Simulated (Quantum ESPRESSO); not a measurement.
# Angle-resolved view of monolayer BaBiClO2

Aim: the bands that angle-resolved photoemission would see on monolayer BaBiClO2, and the vacuum level.

Method: DFT, PBEsol, plane waves, norm-conserving PseudoDojo pseudopotentials, scalar-relativistic, in the first sound run; inputs show where later runs differ, in Quantum ESPRESSO 7.5.

## 1. The structure

The structure is tetragonal, space group I4mm (No. 107). Conventional cell: a = 4.097 Å, b = 4.097 Å, c = 13.808 Å, α = 90.00°, β = 90.00°, γ = 90.00°. Nearest to Bi lie 4 O at 2.26 Å. Nearest to Ba lie 4 O at 2.64 Å and 4 Cl at 3.33 Å. Nearest to Cl lie 4 Ba at 3.33 Å. Nearest to O lie 2 Bi at 2.26 Å and 2 Ba at 2.64 Å. Farther neighbours and most contacts between anions are not listed.

## 2. The crystal that the slab is cut from

The crystal itself, as given and without relaxation, is the reference for what the surface changes.

The input, scf.in:

```
&control
  calculation = 'scf'
  prefix = 'pes'
  outdir = './tmp'
  pseudo_dir = './pp'
  tprnfor = .true.
  tstress = .true.
/
&system
  ibrav = 0
  nat = 5
  ntyp = 4
  ecutwfc = 84.0
  ecutrho = 336.0
  occupations = 'smearing'
  nbnd = 26
  smearing = 'fd'
  degauss = 0.00147
/
&electrons
  conv_thr = 5e-09
  mixing_beta = 0.5
  electron_maxstep = 120
/
ATOMIC_SPECIES
Bi 208.9804 Bi.upf
Ba 137.3270 Ba.upf
Cl 35.4500 Cl.upf
O 15.9990 O.upf
CELL_PARAMETERS angstrom
 -2.048262000 2.048262000 6.904244000
 2.048262000 -2.048262000 6.904244000
 2.048262000 2.048262000 -6.904244000
ATOMIC_POSITIONS crystal
Bi 0.172994000 0.172994000 0.000000000
Ba 0.862346000 0.862346000 0.000000000
Cl 0.481167000 0.481167000 0.000000000
O 0.241746000 0.741746000 0.500000000
O 0.741746000 0.241746000 0.500000000
K_POINTS automatic
8 8 8 0 0 0
```

On the command line:

```
> OMP_NUM_THREADS=1 mpirun -n 8 pw.x -nk 8 -in scf.in > scf.out
```

Output:

```text
Program PWSCF v.7.5 starts

     This program is part of the open-source Quantum ESPRESSO suite
     for quantum simulation of materials; please cite
         "P. Giannozzi et al., J. Phys.:Condens. Matter 21 395502 (2009);
         "P. Giannozzi et al., J. Phys.:Condens. Matter 29 465901 (2017);
         "P. Giannozzi et al., J. Chem. Phys. 152 154105 (2020);
          URL
     in publications or presentations arising from this work. More details at

     Parallel version (MPI & OpenMP), running on       8 processor cores
     Number of MPI processes:                 8
     Threads/MPI process:                     1

     MPI processes distributed on     1 nodes
     9524 MiB available memory on the printing compute node when the environment starts

     Current dimensions of program PWSCF are:
     Max number of different atomic species (ntypx) = 10
     Max number of k-points (npk) =  40000
     Max angular momentum in pseudopotentials (lmaxx) =  4
     Message from routine setup:
     using ibrav=0 with symmetry is DISCOURAGED, use correct ibrav instead

     K-points division:     npool     =       8
     Subspace diagonalization in iterative solution of the eigenvalue problem:
     a serial algorithm will be used

     G-vector sticks info
     --------------------
     sticks:   dense  smooth     PW     G-vecs:    dense   smooth      PW
     Sum        3823    3823   1213                81365    81365   14583

     Using Slab Decomposition

     bravais-lattice index     =            0
     lattice parameter (alat)  =      14.1489  a.u.
     unit-cell volume          =     781.8865 (a.u.)^3
     number of atoms/cell      =            5
     number of atomic types    =            4
     number of electrons       =        44.00
     number of Kohn-Sham states=           26
     kinetic-energy cutoff     =      84.0000  Ry
     charge density cutoff     =     336.0000  Ry
     scf convergence threshold =      5.0E-09
     mixing beta               =       0.5000
     number of iterations used =            8  plain     mixing
     Exchange-correlation= PBESOL
                           (   1   4  10   8   0   0   0)

     celldm(1)=  14.148906  celldm(2)=   0.000000  celldm(3)=   0.000000
     celldm(4)=   0.000000  celldm(5)=   0.000000  celldm(6)=   0.000000

     crystal axes: (cart. coord. in units of alat)
               a(1) = (  -0.273566   0.273566   0.922130 )
               a(2) = (   0.273566  -0.273566   0.922130 )
               a(3) = (   0.273566   0.273566  -0.922130 )

     reciprocal axes: (cart. coord. in units 2 pi/alat)
               b(1) = ( -0.000000  1.827715  0.542223 )
               b(2) = (  1.827715 -0.000000  0.542223 )
               b(3) = (  1.827715  1.827715  0.000000 )

     PseudoPot. # 1 for Bi read from file:
     ./pp/Bi.upf
     Pseudo is Norm-conserving + core correction, Zval = 15.0
     Generated using ONCVPSP code by D. R. Hamann
     Using radial grid of 1472 points,  6 beta functions with:
                l(1) =   0
                l(2) =   0
                l(3) =   1
                l(4) =   1
                l(5) =   2
                l(6) =   2

     PseudoPot. # 2 for Ba read from file:
     ./pp/Ba.upf
     Pseudo is Norm-conserving + core correction, Zval = 10.0
     Generated using ONCVPSP code by D. R. Hamann
     Using radial grid of 1936 points,  6 beta functions with:
                l(1) =   0
                l(2) =   0
                l(3) =   1
                l(4) =   1
                l(5) =   2
                l(6) =   2

     PseudoPot. # 3 for Cl read from file:
     ./pp/Cl.upf
     Pseudo is Norm-conserving + core correction, Zval =  7.0
     Generated using ONCVPSP code by D. R. Hamann
     Using radial grid of 1028 points,  6 beta functions with:
                l(1) =   0
                l(2) =   0
                l(3) =   1
                l(4) =   1
                l(5) =   2
                l(6) =   2

     PseudoPot. # 4 for O  read from file:
     ./pp/O.upf
     Pseudo is Norm-conserving + core correction, Zval =  6.0
     Generated using ONCVPSP code by D. R. Hamann
     Using radial grid of  936 points,  5 beta functions with:
                l(1) =   0
                l(2) =   0
                l(3) =   1
                l(4) =   1
                l(5) =   2

     atomic species   valence    mass     pseudopotential
     Bi               15.00   208.98040     Bi( 1.00)
     Ba               10.00   137.32700     Ba( 1.00)
     Cl                7.00    35.45000     Cl( 1.00)
     O                 6.00    15.99900     O ( 1.00)

      8 Sym. Ops. (no inversion) found

   Cartesian axes

     site n.     atom                  positions (alat units)
         1        Bi     tau(   1) = (   0.0000000  -0.0000000   0.3190459  )
         2        Ba     tau(   2) = (  -0.0000000   0.0000000   1.5903902  )
         3        Cl     tau(   3) = (  -0.0000000   0.0000000   0.8873970  )
         4        O      tau(   4) = (   0.2735656   0.0000000   0.4458425  )
         5        O      tau(   5) = (   0.0000000   0.2735656   0.4458425  )

     number of k points=    59  Fermi-Dirac smearing, width (Ry)=  0.0015
                       cart. coord. in units 2pi/alat
        k(    1) = (   0.0000000   0.0000000   0.0000000), wk =   0.0039062
        k(    2) = (   0.2284644   0.2284644   0.0000000), wk =   0.0156250
        k(    3) = (   0.4569288   0.4569288   0.0000000), wk =   0.0156250
        k(    4) = (   0.6853931   0.6853931   0.0000000), wk =   0.0156250
        k(    5) = (  -0.9138575  -0.9138575   0.0000000), wk =   0.0078125
        k(    6) = (   0.2284644  -0.0000000   0.0677779), wk =   0.0312500
        k(    7) = (   0.4569288   0.2284644   0.0677779), wk =   0.0625000
        k(    8) = (   0.6853931   0.4569288   0.0677779), wk =   0.0625000
        k(    9) = (   0.9138575   0.6853931   0.0677779), wk =   0.0625000
        k(   10) = (   0.4569288  -0.0000000   0.1355557), wk =   0.0312500
        k(   11) = (   0.6853931   0.2284644   0.1355557), wk =   0.0625000
        k(   12) = (   0.9138575   0.4569288   0.1355557), wk =   0.0625000
        k(   13) = (   1.1423219   0.6853931   0.1355557), wk =   0.0312500
        k(   14) = (   0.2284644  -0.2284644   0.1355557), wk =   0.0312500
        k(   15) = (   0.6853931  -0.0000000   0.2033336), wk =   0.0312500
        k(   16) = (   0.9138575   0.2284644   0.2033336), wk =   0.0625000
[...]
k(   52) = (   0.0000000   0.9138575   0.0000000), wk =   0.0156250
[...]
-19.0802 -15.7306 -15.7262 -15.6742 -15.5698 -15.5315 -10.0840  -9.7722
    -7.4666  -4.5174  -4.4295  -4.3049  -3.6414   2.8293   3.7794   4.0520
     4.0927   4.3070   4.4940   4.9887   5.2098   6.1066   9.9839  10.6128
    10.7502  12.1265

          k =-0.9139-0.9139 0.0000 ( 10152 PWs)   bands (ev):

   -19.0630 -15.7328 -15.7327 -15.6719 -15.5473 -15.5346  -9.8913  -9.8903
    -7.4202  -4.4729  -4.4656  -4.4211  -4.0819   3.4406   3.6602   3.7471
     4.1840   4.3318   4.4541   4.5261   5.4613   6.2654  10.3188  10.3340
    11.1383  11.5258

          k = 0.2285-0.0000 0.0678 ( 10167 PWs)   bands (ev):

   -19.1733 -15.7377 -15.7103 -15.6673 -15.6655 -15.5156 -10.8720  -9.0794
[...]
11.4242  12.0230

          k = 0.4569 0.2285 0.0678 ( 10169 PWs)   bands (ev):

[...]
11.5565  12.1753

          k = 0.6854 0.4569 0.0678 ( 10182 PWs)   bands (ev):

[...]
11.0064  12.4396

          k = 0.9139 0.6854 0.0678 ( 10149 PWs)   bands (ev):

[...]
11.0725  11.7418

          k = 0.4569-0.0000 0.1356 ( 10173 PWs)   bands (ev):

[...]
11.7753  12.2231

          k = 0.6854 0.2285 0.1356 ( 10174 PWs)   bands (ev):

[...]
11.6384  12.2733

          k = 0.9139 0.4569 0.1356 ( 10155 PWs)   bands (ev):

[...]
11.1527  12.1858

          k = 1.1423 0.6854 0.1356 ( 10138 PWs)   bands (ev):

[...]
11.0249  11.7750

          k = 0.2285-0.2285 0.1356 ( 10158 PWs)   bands (ev):

[...]
11.2195  12.0166

          k = 0.6854-0.0000 0.2033 ( 10182 PWs)   bands (ev):

[...]
11.9240  12.1380

          k = 0.9139 0.2285 0.2033 ( 10171 PWs)   bands (ev):

[...]
11.6233  12.2267

          k = 1.1423 0.4569 0.2033 ( 10164 PWs)   bands (ev):

[...]
k = 0.2285-0.4569 0.2033 ( 10167 PWs)   bands (ev):

[...]
k =-0.9139 0.0000-0.2711 ( 10192 PWs)   bands (ev):

[...]
k =-0.6854 0.2285-0.2711 ( 10177 PWs)   bands (ev):

[...]
k =-0.4569 0.4569-0.2711 ( 10156 PWs)   bands (ev):

[...]
k = 0.4569 0.4569 0.1356 ( 10160 PWs)   bands (ev):

[...]
k = 0.6854 0.6854 0.1356 ( 10168 PWs)   bands (ev):

[...]
k = 0.9139 0.9139 0.1356 ( 10142 PWs)   bands (ev):

[...]
k = 0.0000 0.0000 0.1356 ( 10162 PWs)   bands (ev):

[...]
k = 0.0000-0.2285 0.2033 ( 10163 PWs)   bands (ev):

[...]
k =-0.0000-0.4569 0.2711 ( 10169 PWs)   bands (ev):

[...]
k = 0.2285-0.2285 0.2711 ( 10164 PWs)   bands (ev):

[...]
k =-1.8277-0.6854-0.2033 ( 10186 PWs)   bands (ev):

[...]
k =-1.5993-0.4569-0.2033 ( 10174 PWs)   bands (ev):

[...]
k = 0.0000 0.9139-0.1356 ( 10179 PWs)   bands (ev):

[...]
k =-1.5993-0.6854-0.1356 ( 10174 PWs)   bands (ev):

[...]
k =-1.3708-0.4569-0.1356 ( 10153 PWs)   bands (ev):

[...]
k = 0.0000 0.6854-0.0678 ( 10171 PWs)   bands (ev):

[...]
k = 0.2285 0.9139-0.0678 ( 10171 PWs)   bands (ev):

[...]
k =-1.3708-0.6854-0.0678 ( 10140 PWs)   bands (ev):

[...]
k = 0.0000 0.4569 0.0000 ( 10179 PWs)   bands (ev):

[...]
k = 0.2285 0.6854 0.0000 ( 10173 PWs)   bands (ev):

[...]
k = 0.4569 0.9139 0.0000 ( 10159 PWs)   bands (ev):

[...]
k =-1.1423-0.6854 0.0000 ( 10116 PWs)   bands (ev):

[...]
k = 0.9139 0.9139 0.2711 ( 10172 PWs)   bands (ev):

[...]
k = 0.0000 0.0000 0.2711 ( 10178 PWs)   bands (ev):

[...]
k =-0.0000-0.2285 0.3389 ( 10156 PWs)   bands (ev):

[...]
k =-1.8277-0.4569-0.1356 ( 10168 PWs)   bands (ev):

[...]
k =-1.5993-0.2285-0.1356 ( 10174 PWs)   bands (ev):

[...]
k = 0.0000 1.1423-0.0678 ( 10163 PWs)   bands (ev):

[...]
k =-1.5993-0.4569-0.0678 ( 10168 PWs)   bands (ev):

[...]
k = 0.0000 0.9139 0.0000 ( 10189 PWs)   bands (ev):

[...]
11.9024  12.0830

          k = 0.2285 1.1423 0.0000 ( 10177 PWs)   bands (ev):

[...]
11.6256  11.8589

          k =-1.3708-0.4569 0.0000 ( 10150 PWs)   bands (ev):

[...]
11.1970  11.9038

          k =-0.0000-0.0000 0.4067 ( 10162 PWs)   bands (ev):

[...]
11.4508  12.0788

          k =-1.8277-0.2285-0.0678 ( 10148 PWs)   bands (ev):

[...]
11.5043  11.7798

          k = 0.0000 1.3708 0.0000 ( 10142 PWs)   bands (ev):

[...]
-7.5988  -4.3074  -4.2183  -4.1450  -2.1408   2.6605   2.6666   3.8915
     4.1638   4.4006   4.7206   5.3400   5.3868   5.7780   8.7293  10.5173
    11.6076  11.8639

          k =-1.5993-0.2285 0.0000 ( 10186 PWs)   bands (ev):

   -19.1644 -15.7340 -15.7096 -15.6720 -15.6578 -15.5171 -10.8177  -9.1474
    -7.5992  -4.2758  -4.2695  -4.1042  -1.9329   2.4158   2.7771   3.9033
     4.2743   4.3081   4.8442   5.2053   5.6620   5.7210   8.2139  11.0762
    11.2992  11.5770

          k =-1.8277-1.8277-0.5422 ( 10158 PWs)   bands (ev):

   -19.1820 -15.7420 -15.7105 -15.6675 -15.6675 -15.5142 -10.9432  -9.0025
    -7.6005  -4.2634  -4.2634  -4.0631  -1.5867   2.5099   2.5099   3.7758
     4.4138   4.4138   4.8079   5.2771   5.6613   5.6613   7.7643  10.8863
    11.4003  12.0628

     the Fermi energy is     7.1358 ev

!    total energy              =    -319.08346611 Ry
     estimated scf accuracy    <          4.1E-10 Ry
     smearing contrib. (-TS)   =      -0.00000000 Ry
     internal energy E=F+TS    =    -319.08346611 Ry

     The total energy is F=E-TS. E is the sum of the following terms:
     one-electron contribution =    -131.67211356 Ry
     hartree contribution      =      89.33480641 Ry
     xc contribution           =     -81.63174816 Ry
     ewald contribution        =    -195.11441080 Ry

     convergence has been achieved in  12 iterations

     Forces acting on atoms (cartesian axes, Ry/au):

     atom    1 type  1   force =     0.00000000    0.00000000    0.01461399
     atom    2 type  2   force =     0.00000000    0.00000000   -0.01363200
     atom    3 type  3   force =     0.00000000    0.00000000   -0.00501224
     atom    4 type  4   force =     0.00000000    0.00000000    0.00201512
     atom    5 type  4   force =    -0.00000000   -0.00000000    0.00201512

     Total force =     0.020800     Total SCF correction =     0.000048

     Computing stress (Cartesian axis) and pressure

          total   stress  (Ry/bohr**3)                   (kbar)     P=      -34.02
  -0.00024351  -0.00000000   0.00000000          -35.82       -0.00        0.00
   0.00000000  -0.00024351   0.00000000            0.00      -35.82        0.00
   0.00000000  -0.00000000  -0.00020679            0.00       -0.00      -30.42

     XML data file, charge density, pseudopotentials, collected wavefunctions

     Called by init_run:

     Called by electrons:

     Called by c_bands:

     Called by *egterg:

     Called by h_psi:
                                        0.00s GPU  (     440 calls)

     General routines

     Parallel routines

=------------------------------------------------------------------------------=
   JOB DONE.
=------------------------------------------------------------------------------=
```

Run time: 2.6 min. Hardware: 8 MPI ranks of Arm Neoverse V1, shared host; 21 min of CPU time.

This step gave:

| Quantity | Value |
| --- | --- |
| free energy | -4341.3517 eV |
| Fermi energy | 7.136 eV |
| pressure | -3.402 GPa |
| gap on the k-mesh | 1.499 eV |

At this lattice the functional leaves a pressure of -3.4 GPa, which narrows the bands against the functional's own equilibrium.

The run ends at a pressure of -3.40 GPa, with forces up to 0.38 eV/Å.

(Part 1 of 12 ends here.)

[Logs are printed without paths, hosts, clocks, repeated set-up lines and the standing remarks that a program may print on its own settings, such as how far it seeks lower states.]

[Hosts, paths, dates, database ids (printed as entryN), source tags and the programs' standing remarks are cut or masked in the printed files.]

[Maps of the electrostatic potential energy from the unnamed code leave out the sawtooth potential of an applied field or a dipole correction, so their vacuum need not be flat; work functions include it.]
